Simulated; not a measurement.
**Cd_i (6-fold void) in CdS (P6_3mc), charge −1**

Aim: the structure, spin and electronic states of Cd_i (6-fold void) in CdS (P6_3mc) with charge −1. The model is a cell of 72 host atoms with 1 Cd put in.

Method: plane-wave PAW DFT, r2SCAN; relaxation and single points of a defect supercell at fixed charge in a uniform background.

## (1) Set-up

The cell holds 73 atoms: 37 Cd and 36 S. Its edges and angles: a = 12.492 Å, b = 12.492 Å, c = 13.535 Å, α = 90.0°, β = 90.0°, γ = 120.0°. It derives from CdS (space group P6_3mc). Nearest the centre at fractional (0.279, 0.721, 0.094): Cd73 at 0.00 Å, S23 at 2.44 Å, Cd17 at 2.44 Å, Cd10 at 2.44 Å, Cd42 at 2.44 Å, S12 at 2.44 Å, S44 at 2.44 Å, S15 at 3.80 Å. The cell carries charge −1.

Coordinates:

```xyz
73
Lattice="12.4917 0.0000 0.0000 -6.2458 10.8181 0.0000 0.0000 0.0000 13.5350" Properties=species:S:1:pos:R:3 pbc="T T T"
Cd    2.0819    1.2020    3.3845
Cd    0.0000    2.4040    0.0007
S     2.0819    1.2020    5.9344
S     0.0000    2.4040    2.5506
Cd    2.0819    1.2020   10.1520
Cd    0.0000    2.4040    6.7682
S     2.0819    1.2020   12.7019
S     0.0000    2.4040    9.3181
Cd    0.0000    4.8080    3.3845
Cd   -2.0819    6.0101    0.0007
S     0.0000    4.8080    5.9344
S    -2.0819    6.0101    2.5506
Cd    0.0000    4.8080   10.1520
Cd   -2.0819    6.0101    6.7682
S     0.0000    4.8080   12.7019
S    -2.0819    6.0101    9.3181
Cd   -2.0819    8.4141    3.3845
Cd   -4.1639    9.6161    0.0007
S    -2.0819    8.4141    5.9344
S    -4.1639    9.6161    2.5506
Cd   -2.0819    8.4141   10.1520
Cd   -4.1639    9.6161    6.7682
S    -2.0819    8.4141   12.7019
S    -4.1639    9.6161    9.3181
Cd    6.2458    1.2020    3.3845
Cd    4.1639    2.4040    0.0007
S     6.2458    1.2020    5.9344
S     4.1639    2.4040    2.5506
Cd    6.2458    1.2020   10.1520
Cd    4.1639    2.4040    6.7682
S     6.2458    1.2020   12.7019
S     4.1639    2.4040    9.3181
Cd    4.1639    4.8080    3.3845
Cd    2.0819    6.0101    0.0007
S     4.1639    4.8080    5.9344
S     2.0819    6.0101    2.5506
Cd    4.1639    4.8080   10.1520
Cd    2.0819    6.0101    6.7682
S     4.1639    4.8080   12.7019
S     2.0819    6.0101    9.3181
Cd    2.0819    8.4141    3.3845
Cd    0.0000    9.6161    0.0007
S     2.0819    8.4141    5.9344
S     0.0000    9.6161    2.5506
Cd    2.0819    8.4141   10.1520
Cd    0.0000    9.6161    6.7682
S     2.0819    8.4141   12.7019
S     0.0000    9.6161    9.3181
Cd   10.4097    1.2020    3.3845
Cd    8.3278    2.4040    0.0007
S    10.4097    1.2020    5.9344
S     8.3278    2.4040    2.5506
Cd   10.4097    1.2020   10.1520
Cd    8.3278    2.4040    6.7682
S    10.4097    1.2020   12.7019
S     8.3278    2.4040    9.3181
Cd    8.3278    4.8080    3.3845
Cd    6.2458    6.0101    0.0007
S     8.3278    4.8080    5.9344
S     6.2458    6.0101    2.5506
Cd    8.3278    4.8080   10.1520
Cd    6.2458    6.0101    6.7682
S     8.3278    4.8080   12.7019
S     6.2458    6.0101    9.3181
Cd    6.2458    8.4141    3.3845
Cd    4.1639    9.6161    0.0007
S     6.2458    8.4141    5.9344
S     4.1639    9.6161    2.5506
Cd    6.2458    8.4141   10.1520
Cd    4.1639    9.6161    6.7682
S     6.2458    8.4141   12.7019
S     4.1639    9.6161    9.3181
Cd   -1.0196    7.8007    1.2757
```

Known beforehand: the electronic dielectric constant, (6.29, 6.29, 6.38), and the static one, (9.82, 9.82, 10.49), computed on the host (DFPT, PBEsol, on the r2SCAN cell), and a cell off the functional's own equilibrium shifts the ionic part.

The cell's shortest repeat is 12.5 Å.

The run is spin-polarised, with the moment locked to 1 μB.

## (2) Relaxing the atoms, r2SCAN

Random displacements of about 0.05 Å break the site symmetry at the start, so that the relaxation can reach a distorted minimum if there is one. Forces are taken at one point at (¼, ¼, ¼). The cell holds 1 electron more than the neutral one, with a uniform background that keeps it neutral on the whole. The electron count is odd, so at least one spin is unpaired; this run locks the moment at 1 μB.

File qm1_M1.relax/input.yaml:

```yaml
crystal:
  lattice:
    - [4.16389271, -3.0e-08, 0.0]
    - [-2.08194633, 3.60603688, 0.0]
    - [0.0, 0.0, 6.76750797]
  atoms:
    - { symbol: Cd, position: [0.66666667, 0.33333333, 0.50010522] }
    - { symbol: Cd, position: [0.33333333, 0.66666667, 0.00010522] }
    - { symbol: S, position: [0.66666667, 0.33333333, 0.87689478] }
    - { symbol: S, position: [0.33333333, 0.66666667, 0.37689478] }
  supercell: [3, 3, 2]
  defects:
    - { interstitial: { symbol: Cd, position: [0.278919, 0.721081, 0.09425] } }
total_charge: -1
basis:
  ecutwfc: 500
  xc_grid: 2
hamiltonian:
  xc: r2scan
  pseudopotentials: { kind: paw, paw: { folder: soft_1 } }
kpoints:
  mp_grid: { grid: [1, 1, 1], shift: [0.25, 0.25, 0.25] }
magnetization:
  spin_polarized: true
  initial_magnetization: 1
  spin_locking: { lock_magnetization: hard }
scf:
  occupations: { method: fixed }
  max_iter: 60
output:
  forces: true
  charged_corrections: { epsilon: [6.29, 6.29, 6.38], static_epsilon: [9.82, 9.82, 10.49] }
relax:
  f_tol: 0.02
  max_steps: 80
  random_displacement: { amplitude: 0.05, seed: 5925 }
checkpoint:
  write: "../qm1_M1.relax.run"
  compress: false
  write_wavefunctions: true
  write_every: 100000
```

Command:

```
> dft run input.yaml --threads 32 --pin off --max-ram 56524MiB --backend cuda --events-out ev --progress --plain --runs-dir out --max-vram 78GiB
```

Numbers of over 12 decimals in the logs are rounded to 6 here.

What it wrote:

```text
[... repeated set-up lines and file paths are left out, and long positions are rounded to six places ...]
Warning: This run holds its total moment fixed (magnetization.spin_locking.lock_magnetization: hard) and mixes its density by anderson or broyden (scf.mixing.algorithm, typed or taken by auto). [...]
Engine: dft, aarch64-unknown-linux-gnu
Pseudopotentials: kind: paw
Pseudopotential: Cd, paw, valence charge 20, recommended cutoff 500 eV (meta_gga), soft_1/Cd.paw
Pseudopotential: S, paw, valence charge 6, recommended cutoff 500 eV (meta_gga), soft_1/S.paw
Functional definition: r2SCAN
  parameter k0 = 0.174
  parameter k1 = 0.065
  parameter a1 = 4.9479
  exchange = r2scan_x(k0 = k0, k1 = k1, a1 = a1)
  correlation = r2scan_c
[...]
Crystal: 73 atoms, lattice volume = 1829.073 Å³
Basis set: ecut = 500 eV, 46549 PW (Γ), exchange–correlation on 192×192×200 points (8 copies of the dense FFT grid, shifted against one another)
Bands: 575, of which v1, the nominal top of the filled ones, is band 479 counted from 1 (478 counted from 0)
Symmetry: 1 space group operations
k-points: 1
Non-local potential: Cd, projectors of the file, l = 0: 3, l = 1: 2, l = 2: 2, l = 3: 1
Non-local potential: S, projectors of the file, l = 0: 2, l = 1: 2, l = 2: 1
PAW form: soft (Blöchl's): semilocal exchange-correlation on the pseudo side does not see the compensation charge
PAW frozen core: Cd, regenerated for the run's functional (the file was generated under x = pbe(κ = 0.804, μ = 0.219515), c = pbe(β = 0.066725))
PAW frozen core: S, regenerated for the run's functional (the file was generated under x = pbe(κ = 0.804, μ = 0.219515), c = pbe(β = 0.066725))
PAW one-centre angular grid: Cd, 590 points (default); XC on 160 Gauss nodes
PAW one-centre angular grid: S, 302 points (default); XC on 160 Gauss nodes
Initial density: superposition of atomic densities (chi_scale 0.1, normalization cell, long waves kept (reshape's long-wave potential 0.19 eV rms))
Starting moments: Σ|m| = 1 μB on 73 of 73 sites
Initial wavefunctions: pseudopotential atomic-orbital guess
[...]
Functional: x = r2scan, c = r2scan; τ floored in thin density (d = 2e-4 eV/Å³)
iter 1 solved again at ethr=1.40e-3 eV; its pass at ethr=3.10e-3 eV (dr2=1.34e1 eV) is discarded
SCF iter   1: F=—  HF=-338577.165914 eV  |F-HF|=—  |Δ(HF+E_count)|=         —  Δρ=1.45e-2 (↑1.39e-2 ↓1.45e-2)  dr2=1.34e1  dr2_τ=1.70e-1  dr2_m=6.63e-3  M=1.000 μB ∫|m|=1.001 μB  β_m=1.20  ethr=1.40e-3  ⟨swp⟩=1.0  Hψ=5357  notcnv=0  defer=182
preconditioner: auto → Resta (q_TF=auto, 2.449 Å⁻¹)  ε∞=4.3  [insulator: Δε(μ)=0.216 eV  Ē_g=12.217 eV  n_scr=454 (ndim 8)  ℏωp=22.3 eV  f_vac=0.079  ε∞_Penn≈4.3]
spin=Collinear: Resta preconditioning applied to the charge; magnetization (m = ρ↑ − ρ↓) channel mixes plain (no charge-response kernel on spin).
SCF iter   2: F=—  HF=-338577.271589 eV  |F-HF|=—  |Δ(HF+E_count)|=   1.06e-1  Δρ=1.02e-2 (↑1.02e-2 ↓1.01e-2)  dr2=6.45e0  dr2_τ=9.44e-2  dr2_m=7.83e-4  M=1.000 μB ∫|m|=1.068 μB  β_m=1.20  ethr=1.40e-3  ⟨swp⟩=2.0  Hψ=976  notcnv=0  defer=188  κ⁻¹=1.0e0(r=1)
[...]
SCF iter  12: F=-338577.976251 eV  HF=-338577.976253 eV  |F-HF|=2.53e-6  |Δ(HF+E_count)|=   3.96e-6  Δρ=5.17e-6 (↑5.17e-6 ↓4.79e-6)  dr2=1.10e-6  dr2_τ=2.09e-8  dr2_m=4.54e-8  M=1.000 μB ∫|m|=1.132 μB  ethr=4.68e-10  ⟨swp⟩=3.0  Hψ=2776  notcnv=0
SCF 1 converged in 12 iterations: F = -338577.976251 eV  dr2 = 1.10e-6
  greatest PAW one-centre occupation: 1.002 electrons in one spin orbital (limit 2), on the Cd atom at site 72 (counted from 0), in its partial waves of l = 0
relax step   1: F+E_penalty+E_count = -338577.97625082 eV  Δ(F+E_penalty+E_count) = +0.000e0 eV  max|allowed force component| = 3.014e0 eV/Å  Δτ_max = 0.0000 Å  (12 SCF iters, dr2 threshold 1.00e-5 eV, accepted)
[... the SCF cycles and remarks between the steps are left out from here to the last step ...]
relax step   2: F+E_penalty+E_count = -338580.48659654 eV  Δ(F+E_penalty+E_count) = -2.510e0 eV  max|allowed force component| = 1.267e0 eV/Å  Δτ_max = 0.1966 Å  (8 SCF iters, dr2 threshold 1.00e-4 eV, accepted)
relax step   3: F+E_penalty+E_count = -338580.97524795 eV  Δ(F+E_penalty+E_count) = -4.887e-1 eV  max|allowed force component| = 9.289e-1 eV/Å  Δτ_max = 0.1949 Å  (7 SCF iters, dr2 threshold 1.00e-4 eV, accepted)
relax step   4: F+E_penalty+E_count = -338581.22991927 eV  Δ(F+E_penalty+E_count) = -2.547e-1 eV  max|allowed force component| = 6.702e-1 eV/Å  Δτ_max = 0.1950 Å  (6 SCF iters, dr2 threshold 1.00e-4 eV, accepted)
relax step   5: F+E_penalty+E_count = -338581.41708723 eV  Δ(F+E_penalty+E_count) = -1.872e-1 eV  max|allowed force component| = 4.874e-1 eV/Å  Δτ_max = 0.2000 Å  (6 SCF iters, dr2 threshold 1.00e-4 eV, accepted)
relax step   6: F+E_penalty+E_count = -338581.51022264 eV  Δ(F+E_penalty+E_count) = -9.314e-2 eV  max|allowed force component| = 3.129e-1 eV/Å  Δτ_max = 0.2000 Å  (7 SCF iters, dr2 threshold 1.00e-4 eV, accepted)
relax step   7: F+E_penalty+E_count = -338581.56958863 eV  Δ(F+E_penalty+E_count) = -5.937e-2 eV  max|allowed force component| = 1.765e-1 eV/Å  Δτ_max = 0.1935 Å  (7 SCF iters, dr2 threshold 4.03e-5 eV, accepted)
relax step   8: F+E_penalty+E_count = -338581.58052997 eV  Δ(F+E_penalty+E_count) = -1.094e-2 eV  max|allowed force component| = 3.358e-2 eV/Å  Δτ_max = 0.0492 Å  (7 SCF iters, dr2 threshold 9.92e-6 eV, accepted)
relax step   9: F+E_penalty+E_count = -338581.58135011 eV  Δ(F+E_penalty+E_count) = -8.201e-4 eV  max|allowed force component| = 2.020e-2 eV/Å  Δτ_max = 0.0135 Å  (8 SCF iters, accepted)
[...]
relax step  10: F+E_penalty+E_count = -338581.58141747 eV  Δ(F+E_penalty+E_count) = -6.737e-5 eV  max|allowed force component| = 1.591e-2 eV/Å  Δτ_max = 0.0097 Å  (8 SCF iters, accepted)
[...]
SCF converged after 2 iterations
[...]
- { symbol: Cd, position: [0.219513, 0.781225, 0.253837] }
    - { symbol: Cd, position: [0.109380, 0.890511, -0.001519] }
    - { symbol: S, position: [0.220928, 0.779204, 0.440915] }
    - { symbol: S, position: [0.109642, 0.889965, 0.187188] }
    - { symbol: Cd, position: [0.220498, 0.779306, 0.743257] }
    - { symbol: Cd, position: [0.108844, 0.891632, 0.498506] }
    - { symbol: S, position: [0.217637, 0.782304, 0.930123] }
    - { symbol: S, position: [0.109034, 0.891168, 0.686039] }
    - { symbol: Cd, position: [0.559959, 0.121481, 0.257436] }
    - { symbol: Cd, position: [0.443657, 0.222696, 0.000333] }
    - { symbol: S, position: [0.556352, 0.114856, 0.444493] }
    - { symbol: S, position: [0.443823, 0.223065, 0.188295] }
    - { symbol: Cd, position: [0.554909, 0.110533, 0.749600] }
    - { symbol: Cd, position: [0.441508, 0.222030, 0.504540] }
    - { symbol: S, position: [0.555536, 0.112765, 0.938323] }
    - { symbol: S, position: [0.442912, 0.222178, 0.691929] }
    - { symbol: Cd, position: [0.559381, 0.440253, 0.256867] }
    - { symbol: Cd, position: [0.444721, 0.555287, -0.006925] }
    - { symbol: S, position: [0.556231, 0.443676, 0.443944] }
    - { symbol: S, position: [0.449268, 0.549892, 0.195152] }
    - { symbol: Cd, position: [0.554802, 0.445193, 0.749701] }
    - { symbol: Cd, position: [0.444160, 0.555819, 0.498307] }
    - { symbol: S, position: [0.555776, 0.444410, 0.938337] }
    - { symbol: S, position: [0.443991, 0.555442, 0.686332] }
    - { symbol: Cd, position: [0.557201, 0.780035, 0.252588] }
    - { symbol: Cd, position: [0.444467, 0.891286, -0.006475] }
    - { symbol: S, position: [0.555134, 0.778641, 0.439858] }
    - { symbol: S, position: [0.448539, 0.901732, 0.195748] }
    - { symbol: Cd, position: [0.557936, 0.779153, 0.742527] }
    - { symbol: Cd, position: [0.444248, 0.891187, 0.498481] }
    - { symbol: S, position: [0.562024, 0.781649, 0.929272] }
    - { symbol: S, position: [0.444026, 0.889651, 0.686673] }
    - { symbol: Cd, position: [0.887981, 0.111547, 0.248234] }
    - { symbol: Cd, position: [0.777264, 0.222977, 0.000388] }
    - { symbol: S, position: [0.887598, 0.112299, 0.436445] }
    - { symbol: S, position: [0.777330, 0.223174, 0.188246] }
    - { symbol: Cd, position: [0.889335, 0.110888, 0.750920] }
    - { symbol: Cd, position: [0.778111, 0.221781, 0.504836] }
    - { symbol: S, position: [0.887962, 0.111899, 0.938875] }
    - { symbol: S, position: [0.777786, 0.222471, 0.692120] }
    - { symbol: Cd, position: [0.878395, 0.440172, 0.257636] }
    - { symbol: Cd, position: [0.777280, 0.556816, 0.000812] }
    - { symbol: S, position: [0.885006, 0.443608, 0.444600] }
    - { symbol: S, position: [0.776992, 0.556323, 0.188874] }
    - { symbol: Cd, position: [0.889688, 0.445505, 0.750011] }
    - { symbol: Cd, position: [0.777946, 0.558876, 0.504389] }
    - { symbol: S, position: [0.886912, 0.444661, 0.938724] }
    - { symbol: S, position: [0.777691, 0.557048, 0.691773] }
    - { symbol: Cd, position: [0.887612, 0.778345, 0.248620] }
    - { symbol: Cd, position: [0.777841, 0.890283, -0.001513] }
    - { symbol: S, position: [0.887625, 0.777609, 0.436844] }
    - { symbol: S, position: [0.776479, 0.889364, 0.187116] }
    - { symbol: Cd, position: [0.889037, 0.779516, 0.750785] }
    - { symbol: Cd, position: [0.779020, 0.891193, 0.497668] }
    - { symbol: S, position: [0.887672, 0.777882, 0.938819] }
    - { symbol: S, position: [0.780443, 0.890991, 0.685197] }
    - { symbol: Cd, position: [0.332238, 0.667257, 0.102949] }
```

Wall time 27 s (1 × NVIDIA GB200 with 32 threads of Arm Neoverse V2, shared host); peak memory 4.5 GiB; 75 s of CPU time.

Relaxation path:

```
step  energy less that of the first step (eV)  largest force component (eV/Å)
   1                                   0.0000                          3.0137
   2                                  -2.5103                          1.2667
   3                                  -2.9990                          0.9289
   4                                  -3.2537                          0.6702
   5                                  -3.4408                          0.4874
   6                                  -3.5340                          0.3129
   7                                  -3.5933                          0.1765
   8                                  -3.6043                          0.0336
   9                                  -3.6051                          0.0202
  10                                  -3.6052                          0.0159
```

The atoms that moved most (Å, from the sites as typed, ahead of the random displacement):

```
atom      dx      dy      dz  length
Cd73   1.002  -0.582   0.117   1.165
 S12  -0.131  -0.044   0.116   0.180
 S44  -0.029   0.139   0.098   0.173
Cd57  -0.104  -0.046   0.102   0.153
Cd25  -0.010   0.113   0.099   0.150
 S23  -0.086   0.049  -0.113   0.150
 S36   0.096  -0.061   0.090   0.145
 S47   0.057   0.042  -0.125   0.143
```

The largest force component ends at 0.0159 eV/Å, within the tolerance of 0.02 eV/Å. The energy fell by 3.61 eV, counted from the randomly displaced start.

Neighbours of Cd73 at the end:

```
atom  distance (Å)
 S36         2.826
 S44         2.831
 S12         2.831
Cd10         2.836
Cd42         2.840
Cd34         2.847
Cd41         3.166
 Cd9         3.174
Cd17         3.191
```

(Continued in part 2 of 2.)

[Logs are printed without paths, hosts, clocks, repeated set-up lines and the standing remarks that a program may print on its own settings, such as how far it seeks lower states.]

[Hosts, paths, dates, database ids (printed as entryN), source tags and the programs' standing remarks are cut or masked in the printed files.]

[A defect's name tells the site on which it was built; relaxed atoms can leave that site.]

[For some hosts the program warned that the k-mesh of the response run may be too coarse for force constants and the static dielectric constant; such warnings are not shown here.]
